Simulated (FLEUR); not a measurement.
**Fixed-spin-moment curve of TiCo3 with FLEUR**

How stiff is the moment of TiCo3, and are there other minima?

Program: FLEUR MaX-R8.1. Level of theory: PBE; all-electron FLAPW, Dirac cores, scalar-relativistic bands. Results are calculated unless marked as measured.

**1. Set-up**

The structure is cubic, space group Pm-3m (No. 221). Conventional cell: a = 3.571 Å, b = 3.571 Å, c = 3.571 Å, α = 90.00°, β = 90.00°, γ = 90.00°. Nearest to Ti lie 12 Co at 2.53 Å. Nearest to Co lie 4 Ti at 2.53 Å and 8 Co at 2.53 Å. Farther neighbours are not listed.

Structure file:

```cif
data_structure
_symmetry_space_group_name_H-M 'Pm-3m'
_symmetry_Int_Tables_number 221
_cell_length_a 3.5710
_cell_length_b 3.5710
_cell_length_c 3.5710
_cell_angle_alpha 90.000
_cell_angle_beta 90.000
_cell_angle_gamma 90.000
_cell_volume 45.54
loop_
_atom_site_label
_atom_site_type_symbol
_atom_site_symmetry_multiplicity
_atom_site_Wyckoff_symbol
_atom_site_fract_x
_atom_site_fract_y
_atom_site_fract_z
_atom_site_occupancy
Ti1 Ti 1 a 0.00000 0.00000 0.00000 1
Co1 Co 3 c 0.00000 0.50000 0.50000 1
```

**2. The free run**

The free run tells which range of moments is worth scanning.

inpgen writes inp.xml from crystal.txt; cutoffs, mixing, functional, smearing and local orbitals are then set in the file. The k list default-1 (kpts.xml, not shown) is a Γ-centred 8×8×8 mesh; where the ranks do not divide the number of points, some are split in two of half the weight.

File inp.xml:

```
<?xml version="1.0" encoding="UTF-8" standalone="no"?>
<fleurInput fleurInputVersion="0.39">
   <comment>
      TiCo3
   </comment>
   <calculationSetup>
      <cutoffs Kmax="3.6" Gmax="10.8" GmaxXC="10.8" numbands="0"/>
      <scfLoop itmax="90" minDistance="0.00002" maxIterBroyd="15" imix="Anderson" alpha="0.05" precondParam="0.0" spinf="2.0" sdNocoIR="T"/>
      <coreElectrons ctail="T" frcor="F" kcrel="0" coretail_lmax="0"/>
      <xcFunctional name="pbe" relativisticCorrections="F"/>
      <magnetism jspins="2"/>
      <soc l_soc="F" theta="0.0" phi="0.0" spav="F"/>
      <expertModes spex="0" secvar="F"/>
      <geometryOptimization l_f="F" forcealpha="1.0" forcemix="BFGS" epsdisp="0.00001" epsforce="0.00001"/>
      <ldaU l_linMix="F" mixParam="0.05" spinf="1.0"/>
   </calculationSetup>
   <cell>
      <bzIntegration valenceElectrons="63.0" mode="hist" fermiSmearingEnergy="0.00110248">
         <kPointListSelection listName="default-1"/>
         <xi:include xmlns:xi="http://www.w3.org/2001/XInclude" href="kpts.xml"> </xi:include>
      </bzIntegration>
      <xi:include xmlns:xi="http://www.w3.org/2001/XInclude" href="sym.xml"> </xi:include>
      <bulkLattice scale="1.0">
         <bravaisMatrix>
            <row-1>    6.7482119909465998     0.0000000000000000     0.0000000000000000</row-1>
            <row-2>    0.0000000000000000     6.7482119909465998     0.0000000000000000</row-2>
            <row-3>    0.0000000000000000     0.0000000000000000     6.7482119909465998</row-3>
         </bravaisMatrix>
      </bulkLattice>
   </cell>
   <atomSpecies>
      <species name="Titanium (Ti)" element="Ti" atomicNumber="22">
         <mtSphere radius="2.33" gridPoints="771" logIncrement="0.016"/>
         <atomicCutoffs lmax="8" lnonsphr="6"/>
         <electronConfig flipSpins="F">
            <coreConfig>(1s1/2) (2s1/2) (2p1/2) (2p3/2)</coreConfig>
            <valenceConfig>(3s1/2) (3p1/2) (3p3/2) (4s1/2) (3d3/2) (3d5/2)</valenceConfig>
            <stateOccupation state="(3d3/2)" spinUp="0.400000" spinDown="0.400000"/>
            <stateOccupation state="(3d5/2)" spinUp="0.600000" spinDown="0.600000"/>
         </electronConfig>
         <energyParameters s="4" p="4" d="3" f="4"/>
         <lo type="SCLO" l="0" n="3" eDeriv="0"/>
         <lo type="SCLO" l="1" n="3" eDeriv="0"/>
      </species>
      <species name="Cobalt (Co2.000" element="Co" atomicNumber="27">
         <mtSphere radius="2.33" gridPoints="771" logIncrement="0.016"/>
         <atomicCutoffs lmax="8" lnonsphr="6"/>
         <electronConfig flipSpins="F">
            <coreConfig>(1s1/2) (2s1/2) (2p1/2) (2p3/2)</coreConfig>
            <valenceConfig>(3s1/2) (3p1/2) (3p3/2) (4s1/2) (3d3/2) (3d5/2)</valenceConfig>
            <stateOccupation state="(3d3/2)" spinUp="1.5" spinDown="1.3"/>
            <stateOccupation state="(3d5/2)" spinUp="3.0" spinDown="1.2"/>
         </electronConfig>
         <energyParameters s="4" p="4" d="3" f="4"/>
         <lo type="SCLO" l="0" n="3" eDeriv="0"/>
         <lo type="SCLO" l="1" n="3" eDeriv="0"/>
      </species>
   </atomSpecies>
   <atomGroups>
      <atomGroup species="Titanium (Ti)">
         <relPos label="                   1">.0000000000 .0000000000 .0000000000</relPos>
         <force calculate="T" relaxXYZ="TTT"/>
      </atomGroup>
      <atomGroup species="Cobalt (Co2.000">
         <relPos label="                   2">.0000000000 1.000/2.000 1.000/2.000</relPos>
         <relPos label="                   3">1.000/2.000 .0000000000 1.000/2.000</relPos>
         <relPos label="                   4">1.000/2.000 1.000/2.000 .0000000000</relPos>
         <force calculate="T" relaxXYZ="TTT"/>
      </atomGroup>
   </atomGroups>
   <output dos="F" band="F" slice="F">
      <bandDOS minEnergy="-.5*Htr" maxEnergy="0.5*Htr" sigma="0.015" storeEVData="T"/>
      <plotting iplot="0" polar="F">
         <plot TwoD="T" vec1="  1.0  0.0  0.0" vec2="  0.0  1.0  0.0" vec3="  0.0  0.0  1.0" zero="  0.0  0.0  0.0" file="plot"/>
      </plotting>
      <moessbauerParams electricFieldGradient="F" isomerShift="F" coreHyperfine="F" valenceHyperfine="F"/>
   </output>
</fleurInput>
```

File crystal.txt:

```
TiCo3
&input film=F cartesian=F /
3.57100000000  0.00000000000  0.00000000000
0.00000000000  3.57100000000  0.00000000000
0.00000000000  0.00000000000  3.57100000000
1.8897261246
1.0 1.0 1.0

4
22 0.00000000000  0.00000000000  0.00000000000
27 0.00000000000  0.50000000000  0.50000000000 : 2.000
27 0.50000000000  0.00000000000  0.50000000000 : 2.000
27 0.50000000000  0.50000000000  0.00000000000 : 2.000

&kpt div1=8 div2=8 div3=8 gamma=T /
```

The run is started by

```
$ OMP_NUM_THREADS=1 inpgen -f crystal.txt > inpgen.log  # inp.xml is then edited as shown
$ OMP_NUM_THREADS=1 mpirun -n 4 fleur_MPI > fleur.log
```

The log of the run:

```text
Welcome to FLEUR        (www.flapw.de)
      MaX-Release 8.1          (www.max-centre.eu)

 ========== k-point set info ==========
 Selected k-point list: default-1
 k-point list type: mesh
 0 x 0 x 0
 Number of k points: 36

 ------------Calculation Setup---------------------------
 Number of MPI-tasks      :            4
 Number of PE/node        :            4
 Number of OMP-threads    :            1
 k-points in parallel     :            4
 pe's per k-point         :            1
 No of k-point loops      :            9
 Eigenvalue solver        :       lapack
 Number of basis functions:          304
 Approximate size of matrices (H+S) per k-point:         0.001 GB
 --------------------------------------------------------
 Iteration:     1   Distance:      25.13469177 me/bohr^3
 Iteration:     2   Distance:      23.42149011 me/bohr^3
 Iteration:     3   Distance:      18.37217342 me/bohr^3
 Iteration:     4   Distance:      12.89323567 me/bohr^3
 Iteration:     5   Distance:      35.28934276 me/bohr^3
 Iteration:     6   Distance:      21.04228960 me/bohr^3
 Iteration:     7   Distance:       1.93620520 me/bohr^3
 Iteration:     8   Distance:       5.03194242 me/bohr^3
 Iteration:     9   Distance:       5.34389073 me/bohr^3
 Iteration:    10   Distance:       1.90207821 me/bohr^3
[... 14 iterations left out ...]
 Iteration:    25   Distance:       0.01344938 me/bohr^3
 Iteration:    26   Distance:       0.00301321 me/bohr^3
 Iteration:    27   Distance:       0.00473585 me/bohr^3
 Iteration:    28   Distance:       0.00025326 me/bohr^3
 Iteration:    29   Distance:       0.00018571 me/bohr^3
 Iteration:    30   Distance:       0.00015554 me/bohr^3
 Iteration:    31   Distance:       0.00012319 me/bohr^3
 Iteration:    32   Distance:       0.00003890 me/bohr^3
 Iteration:    33   Distance:       0.00002435 me/bohr^3
 Iteration:    34   Distance:       0.00001853 me/bohr^3

 ********************************************************************
 Run finished successfully
 Stop message:
   all done
 ********************************************************************

--- out.xml (last complete iteration) ---
<iteration numberForCurrentRun="   34" overallNumber="   34">
         <energyParameters units="Htr">
            <atomicEP atomType="1" spin="1" branch="4s" branchLowest="-1.66" branchHighest="2.48" value="0.2281525849"/>
            <atomicEP atomType="1" spin="1" branch="4p" branchLowest="-0.75" branchHighest="2.99" value="0.3365443588"/>
            <atomicEP atomType="1" spin="1" branch="3d" branchLowest="-9.99" branchHighest="0.67" value="0.3725366732"/>
            <atomicEP atomType="1" spin="1" branch="4f" branchLowest="-9.99" branchHighest="3.30" value="0.6179510730"/>
            <loAtomicEP atomType="1" spin="1" branch="3s" branchLowest="-19.13" branchHighest="-1.66" value="-1.6925579297"/>
            <loAtomicEP atomType="1" spin="1" branch="3p" branchLowest="-15.72" branchHighest="-0.75" value="-0.8219302885"/>
            <atomicEP atomType="2" spin="1" branch="4s" branchLowest="-3.13" branchHighest="1.72" value="0.2216628130"/>
            <atomicEP atomType="2" spin="1" branch="4p" branchLowest="-1.77" branchHighest="2.30" value="0.3576963289"/>
            <atomicEP atomType="2" spin="1" branch="3d" branchLowest="-9.99" branchHighest="0.41" value="0.3030039084"/>
            <atomicEP atomType="2" spin="1" branch="4f" branchLowest="-9.99" branchHighest="3.53" value="0.6742989631"/>
            <loAtomicEP atomType="2" spin="1" branch="3s" branchLowest="-32.39" branchHighest="-3.13" value="-3.1294156002"/>
            <loAtomicEP atomType="2" spin="1" branch="3p" branchLowest="-27.64" branchHighest="-1.77" value="-1.7803086772"/>
            <atomicEP atomType="1" spin="2" branch="4s" branchLowest="-1.67" branchHighest="2.47" value="0.2060475494"/>
            <atomicEP atomType="1" spin="2" branch="4p" branchLowest="-0.76" branchHighest="2.97" value="0.3141791221"/>
            <atomicEP atomType="1" spin="2" branch="3d" branchLowest="-9.99" branchHighest="0.66" value="0.3540036654"/>
            <atomicEP atomType="1" spin="2" branch="4f" branchLowest="-9.99" branchHighest="3.28" value="0.5952661328"/>
            <loAtomicEP atomType="1" spin="2" branch="3s" branchLowest="-19.13" branchHighest="-1.67" value="-1.7050833626"/>
            <loAtomicEP atomType="1" spin="2" branch="3p" branchLowest="-15.72" branchHighest="-0.76" value="-0.8347515305"/>
            <atomicEP atomType="2" spin="2" branch="4s" branchLowest="-3.08" branchHighest="1.75" value="0.2164344025"/>
            <atomicEP atomType="2" spin="2" branch="4p" branchLowest="-1.72" branchHighest="2.33" value="0.3493035992"/>
            <atomicEP atomType="2" spin="2" branch="3d" branchLowest="-9.99" branchHighest="0.46" value="0.3350595088"/>
            <atomicEP atomType="2" spin="2" branch="4f" branchLowest="-9.99" branchHighest="3.56" value="0.6636426483"/>
            <loAtomicEP atomType="2" spin="2" branch="3s" branchLowest="-32.37" branchHighest="-3.08" value="-3.0826204514"/>
            <loAtomicEP atomType="2" spin="2" branch="3p" branchLowest="-27.62" branchHighest="-1.72" value="-1.7347455829"/>
         </energyParameters>
         <bandgap value="0.0009635605" units="eV"/>
         <sumValenceSingleParticleEnergies value="-49.4596551842" units="Htr"/>
         <FermiEnergy value="0.3768231704" units="Htr"/>
         <valenceDensity>
            <mtCharges spin="1">
               <mtCharge atomType="1" total="5.0225589" s="1.1268599" p="3.0822141" d="0.7882632" f="0.0194427"/>
               <mtCharge atomType="2" total="8.6572871" s="1.2395813" p="3.2201946" d="4.1785782" f="0.0141140"/>
            </mtCharges>
            <mtCharges spin="2">
               <mtCharge atomType="1" total="5.4060981" s="1.1344441" p="3.1092679" d="1.1369628" f="0.0198767"/>
               <mtCharge atomType="2" total="7.6072502" s="1.2430309" p="3.2422113" d="3.1023654" f="0.0147776"/>
            </mtCharges>
            <spinDependentCharge spin="1" total="32.7959068" interstitial="1.8014867" mtSpheres="30.9944201"/>
            <spinDependentCharge spin="2" total="30.2040932" interstitial="1.9762444" mtSpheres="28.2278488"/>
            <totalCharge value="63.0000000000"/>
         </valenceDensity>
         <coreStates atomType="     1" atomicNumber=" 22" spin="1" kinEnergy="    396.6110671647" eigValSum="   -244.5776563562" lostElectrons=" 0.000000">
            <state n="1" l="0" j="0.5" energy="-178.2877564029" weight="1.0000000000"/>
            <state n="2" l="0" j="0.5" energy="-19.1272778752" weight="1.0000000000"/>
            <state n="2" l="1" j="0.5" energy="-15.8622687853" weight="1.0000000000"/>
            <state n="2" l="1" j="1.5" energy="-15.6501766464" weight="2.0000000000"/>
         </coreStates>
         <coreStates atomType="     1" atomicNumber=" 22" spin="2" kinEnergy="    396.5714304990" eigValSum="   -244.5902227440" lostElectrons=" 0.000000">
            <state n="1" l="0" j="0.5" energy="-178.2879290793" weight="1.0000000000"/>
            <state n="2" l="0" j="0.5" energy="-19.1309006925" weight="1.0000000000"/>
            <state n="2" l="1" j="0.5" energy="-15.8651541159" weight="1.0000000000"/>
            <state n="2" l="1" j="1.5" energy="-15.6531194281" weight="2.0000000000"/>
         </coreStates>
         <coreStates atomType="     2" atomicNumber=" 27" spin="1" kinEnergy="    624.8211104658" eigValSum="   -393.6508106536" lostElectrons=" 0.000000">
            <state n="1" l="0" j="0.5" energy="-278.3288089761" weight="1.0000000000"/>
            <state n="2" l="0" j="0.5" energy="-32.3877760009" weight="1.0000000000"/>
            <state n="2" l="1" j="0.5" energy="-28.0077558294" weight="1.0000000000"/>
            <state n="2" l="1" j="1.5" energy="-27.4632349236" weight="2.0000000000"/>
         </coreStates>
         <coreStates atomType="     2" atomicNumber=" 27" spin="2" kinEnergy="    625.0432169113" eigValSum="   -393.5788027544" lostElectrons=" 0.000000">
            <state n="1" l="0" j="0.5" energy="-278.3289769948" weight="1.0000000000"/>
            <state n="2" l="0" j="0.5" energy="-32.3656205407" weight="1.0000000000"/>
            <state n="2" l="1" j="0.5" energy="-27.9914275375" weight="1.0000000000"/>
            <state n="2" l="1" j="1.5" energy="-27.4463888407" weight="2.0000000000"/>
         </coreStates>
         <allElectronCharges>
            <spinDependentCharge spin="1" total="52.7959068" interstitial="1.8014867" mtSpheres="50.9944201"/>
            <spinDependentCharge spin="2" total="50.2040932" interstitial="1.9762444" mtSpheres="48.2278488"/>
            <totalCharge value="102.9999999989"/>
         </allElectronCharges>
         <magneticMomentsInMTSpheres units="muBohr">
            <globalMagMoment atomType="1" vec="0.00000   0.00000  -0.38354"/>
            <localMagMoment atomType="1" vec="0.00000   0.00000  -0.38354"/>
            <globalMagMoment atomType="2" vec="0.00000   0.00000   1.05004"/>
            <localMagMoment atomType="2" vec="0.00000   0.00000   1.05004"/>
         </magneticMomentsInMTSpheres>
         <moessbauerParams unitsHFF="kG" unitsIS="e/bohr^3" unitsEFG="Htr/bohr^2">
         </moessbauerParams>
         <totalEnergy value="    -5034.2819358698" units="Htr">
            <sumOfEigenvalues value="    -2900.3163745085">
               <coreElectrons value="-2850.8567193242"/>
               <valenceElectrons value="-49.4596551842"/>
            </sumOfEigenvalues>
            <densityCoulombPotentialIntegral value="-7717.6291844341"/>
            <densityEffectivePotentialIntegral value="-8004.9598947268"/>
            <chargeDenXCDenIntegral value="-221.3571823971"/>
            <FockExchangeEnergyValence value="0.0000000000"/>
            <FockExchangeEnergyCore value="0.0000000000"/>
            <atomTypeDependentContributions atomType="1">
               <electronNucleiInteractionDifferentMTs value="1011.3752338716"/>
               <MadelungTerm value="-10.5659151529"/>
            </atomTypeDependentContributions>
            <atomTypeDependentContributions atomType="2">
               <electronNucleiInteractionDifferentMTs value="5009.4456323079"/>
               <MadelungTerm value="-27.3669001415"/>
            </atomTypeDependentContributions>
            <tkbTimesEntropy value="0.0005374039"/>
            <freeEnergy value="-5034.2824732737"/>
            <extrapolationTo0K value="-5034.2822045717"/>
         </totalEnergy>
         <densityConvergence units="me/bohr^3">
            <chargeDensity spin="1" distance="0.0000083583"/>
            <chargeDensity spin="2" distance="0.0000109947"/>
            <overallChargeDensity distance="0.0000061742"/>
            <spinDensity distance="0.0000185302"/>
         </densityConvergence>
      </iteration>
```

Elapsed: 54 s, on 4 MPI ranks of Intel Xeon Platinum 8259CL at 2.50GHz (Skylake/Cascade Lake), shared host; peak memory 0.25 GiB.

Spin moment in the muffin-tin sphere by atom:

| atom | spin moment in the muffin-tin sphere (μB) |
| --- | --- |
| Ti1 | -0.38 |
| Co2 | 1.05 |
| Co3 | 1.05 |
| Co4 | 1.05 |

Read from the output:

| Quantity | Value |
| --- | --- |
| free energy | -136989.8049 eV |
| program's band gap on this mesh (in a metal only a level spacing) | 9.64e-4 eV |
| magnetization | 2.592 μB |
| final state | ferromagnetic, with opposed induced moments |

After 34 cycles the largest moment stands at 1.05 μB.

**3. No spin polarisation**

inp.xml: that of step 2 with these lines changed.

```diff
@@ -10,3 +10,3 @@
       <xcFunctional name="pbe" relativisticCorrections="F"/>
-      <magnetism jspins="2"/>
+      <magnetism jspins="1"/>
       <soc l_soc="F" theta="0.0" phi="0.0" spav="F"/>
@@ -44,3 +44,3 @@
       </species>
-      <species name="Cobalt (Co2.000" element="Co" atomicNumber="27">
+      <species name="Cobalt (Co)" element="Co" atomicNumber="27">
          <mtSphere radius="2.33" gridPoints="771" logIncrement="0.016"/>
@@ -50,4 +50,4 @@
             <valenceConfig>(3s1/2) (3p1/2) (3p3/2) (4s1/2) (3d3/2) (3d5/2)</valenceConfig>
-            <stateOccupation state="(3d3/2)" spinUp="1.5" spinDown="1.3"/>
-            <stateOccupation state="(3d5/2)" spinUp="3.0" spinDown="1.2"/>
+            <stateOccupation state="(3d3/2)" spinUp="1.400000" spinDown="1.400000"/>
+            <stateOccupation state="(3d5/2)" spinUp="2.100000" spinDown="2.100000"/>
          </electronConfig>
@@ -63,3 +63,3 @@
       </atomGroup>
-      <atomGroup species="Cobalt (Co2.000">
+      <atomGroup species="Cobalt (Co)">
          <relPos label="                   2">.0000000000 1.000/2.000 1.000/2.000</relPos>
```

File crystal.txt:

```
TiCo3
&input film=F cartesian=F /
3.57100000000  0.00000000000  0.00000000000
0.00000000000  3.57100000000  0.00000000000
0.00000000000  0.00000000000  3.57100000000
1.8897261246
1.0 1.0 1.0

4
22 0.00000000000  0.00000000000  0.00000000000
27 0.00000000000  0.50000000000  0.50000000000
27 0.50000000000  0.00000000000  0.50000000000
27 0.50000000000  0.50000000000  0.00000000000

&kpt div1=8 div2=8 div3=8 gamma=T /
```

The log of the run:

```text
[banner, memory and clock lines left out]
Welcome to FLEUR        (www.flapw.de)
      MaX-Release 8.1          (www.max-centre.eu)

 ========== k-point set info ==========
 Selected k-point list: default-1
 k-point list type: mesh
 0 x 0 x 0
 Number of k points: 36

 [... set-up left out ...]
 Iteration:     1   Distance:      20.50052243 me/bohr^3
 Iteration:     2   Distance:      17.46535408 me/bohr^3
 Iteration:     3   Distance:      15.28261998 me/bohr^3
 Iteration:     4   Distance:      11.73811937 me/bohr^3
 Iteration:     5   Distance:       7.31648775 me/bohr^3
 Iteration:     6   Distance:       7.52059939 me/bohr^3
 Iteration:     7   Distance:       2.40434769 me/bohr^3
 Iteration:     8   Distance:       2.07194550 me/bohr^3
[... lines left out ...]
 Iteration:    15   Distance:       0.00256317 me/bohr^3
 Iteration:    16   Distance:       0.00121777 me/bohr^3
 Iteration:    17   Distance:       0.00094542 me/bohr^3
 Iteration:    18   Distance:       0.00019429 me/bohr^3
 Iteration:    19   Distance:       0.00009135 me/bohr^3
 Iteration:    20   Distance:       0.00001923 me/bohr^3

 ********************************************************************
 Run finished successfully
 Stop message:
   all done
 ********************************************************************

--- out.xml (last complete iteration) ---
<iteration numberForCurrentRun="   20" overallNumber="   20">
         [... left out ...]
         <bandgap value="0.0036753169" units="eV"/>
         <sumValenceSingleParticleEnergies value="-49.4980206221" units="Htr"/>
         <FermiEnergy value="0.3706425154" units="Htr"/>
         [... left out ...]
         <totalEnergy value="    -5034.2811191463" units="Htr">
            <sumOfEigenvalues value="    -2900.4734745123">
               <coreElectrons value="-2850.9754538902"/>
               <valenceElectrons value="-49.4980206221"/>
            </sumOfEigenvalues>
         [... left out ...]
            <freeEnergy value="-5034.2817522735"/>
            <extrapolationTo0K value="-5034.2814357099"/>
         </totalEnergy>
         <densityConvergence units="me/bohr^3">
            <chargeDensity spin="1" distance="0.0000192307"/>
         </densityConvergence>
      </iteration>
```

The job ended after 26 s (4 MPI ranks; peak memory 0.23 GiB; 1.7 min of CPU time).

This step gave:

| Item | Value |
| --- | --- |
| free energy | -136989.7852 eV |
| program's band gap on this mesh (in a metal only a level spacing) | 0.003675 eV |
| final state | non-magnetic (no spin polarisation) |

Its energy lies +19.6 meV a cell from the free run's.

(Continued in part 2 of 2.)

[Logs and program files are shortened in this print: banners, set-up blocks, solver, clock and traceback lines can be left out without a mark of their own.]

[Logs are printed without paths, hosts, clocks, repeated set-up lines and the standing remarks that a program may print on its own settings, such as how far it seeks lower states.]

[Hosts, paths, dates, database ids (printed as entryN), source tags and the programs' standing remarks are cut or masked in the printed files.]

[Where a cell is said to come from a database of computed structures, the database is the Materials Project.]
